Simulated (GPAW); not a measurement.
KAgF3 (Cmmm), F K edge of atom 3, with 2 Ag at 2.08 Å (linear, site symmetry mmm). Method: GPAW, PBE, excited-electron core hole (neutral cell), 10-atom cell with 6.1 Å between holes, 5×5×5 k points, dipole transitions, Gaussian full width 0.9 eV up to 4 eV, rising linearly to 3.5 eV at 25 eV.

```xyz
5
Lattice="3.0930 -3.1350 0.0000 3.0930 3.1350 0.0000 0.0000 0.0000 4.1500" Properties=species:S:1:pos:R:3 pbc="T T T"
Ag    3.0930    0.0000    0.0000
K     0.0000    0.0000    2.0750
F     3.0930    0.0000    2.0750
F     1.5465    1.5675    0.0000
F     1.5465   -1.5675    0.0000
```

Energy from the lowest empty level; a common scale on which the isotropic spectrum has a mean of 1 over the first 20 eV.

```
E (eV)  curve 1  curve 2  curve 3
  -2.0     0.00     0.00     0.00
  -1.4     0.00     0.00     0.00
  -0.8     0.15     0.00     0.00
  -0.2     1.39     0.00     0.00
   0.4     1.28     0.00     0.00
   1.0     0.12     0.00     0.00
   1.6     0.02     0.01     0.01
   2.2     0.08     0.03     0.03
   2.8     0.28     0.09     0.08
   3.4     0.48     0.13     0.12
   4.0     1.20     0.24     0.24
   4.6     2.40     0.45     0.45
   5.2     2.80     1.02     1.03
   5.8     1.87     2.06     2.10
   6.4     1.28     2.63     2.65
   7.0     1.34     2.24     2.14
   7.6     2.02     1.52     1.39
   8.2     2.49     1.08     1.03
   8.8     2.38     1.01     0.99
   9.4     1.81     1.11     1.08
  10.0     1.17     1.09     1.07
  10.6     0.94     0.95     0.95
  11.2     1.18     0.81     0.81
  11.8     1.49     0.64     0.62
  12.4     1.49     0.45     0.45
  13.0     1.19     0.35     0.37
  13.6     0.84     0.34     0.38
  14.2     0.61     0.44     0.50
  14.8     0.48     0.68     0.78
  15.4     0.40     1.09     1.22
  16.0     0.39     1.55     1.70
  16.6     0.43     1.92     2.03
  17.2     0.50     2.08     2.10
  17.8     0.57     1.99     1.92
  18.4     0.60     1.70     1.57
  19.0     0.58     1.33     1.20
  19.6     0.52     1.00     0.91
  20.2     0.46     0.79     0.74
  20.8     0.42     0.70     0.67
  21.4     0.44     0.71     0.69
  22.0     0.53     0.79     0.78
  22.6     0.66     0.92     0.90
  23.2     0.83     1.08     1.04
  23.8     1.00     1.24     1.19
  24.4     1.15     1.39     1.33
  25.0     1.26     1.50     1.45
  25.6     1.32     1.56     1.53
  26.2     1.33     1.56     1.56
  26.8     1.30     1.53     1.57
  27.4     1.29     1.49     1.57
  28.0     1.34     1.45     1.56
  28.6     1.47     1.41     1.53
  29.2     1.68     1.37     1.49
  29.8     1.94     1.33     1.41
  30.4     2.21     1.27     1.33
  31.0     2.41     1.21     1.25
  31.6     2.48     1.17     1.19
```

The curves are for the electric vector along different Cartesian axes of the cell as given, averaged over the symmetry-equivalent atoms. Which is which?

Curve 1: along z, main maxima 0.1 eV (1.78), 5.0 eV (2.86) and 8.4 eV (2.51). Curve 2: along x, main maxima 6.4 eV (2.63), 9.6 eV (1.12) and 17.3 eV (2.08). Curve 3: along y, main maxima 6.4 eV (2.65), 9.7 eV (1.09) and 17.1 eV (2.11). A K edge sees empty p states on the absorber. Each direction probes the empty orbitals that point along it. The primitive cell holds an odd number of electrons, so a spin-paired run has to come out metallic; that is right for a metal, but some such compounds are magnetic or distorted insulators. The crystal has 2 inequivalent F sites and not all are shown here, while a measurement adds them all.

Measured cost of the runs behind these results (GPAW, PBE, KAgF3, cutoff 500 eV), all on 4 MPI ranks of Arm Neoverse V1, shared host:

| run | atoms | k-mesh | spectrum's k-mesh | empty bands | core hole | wall time |
| --- | --- | --- | --- | --- | --- | --- |
| SCF | 5 | 6×6×6 | – | – | – | 20 s |
| core-level spectrum | 10 | 4×4×4 | 5×5×5 | 99 | XCH | 98 s |

[Banner, clock and machine lines of the logs are left out without a mark of their own.]

[Logs are printed without paths, hosts, clocks, repeated set-up lines and the standing remarks that a program may print on its own settings, such as how far it seeks lower states.]

[Hosts, paths, dates, database ids (printed as entryN), source tags and the programs' standing remarks are cut or masked in the printed files.]

[Lists of maxima count a maximum above −3 eV only where it reaches 4 % of the highest in the window and stands out from its surroundings by 2 % of it (1.5 % where it reaches 55 %); shoulders and weaker maxima are passed over, and of the rest the first, up to two pre-edge ones and the few strongest are named.]
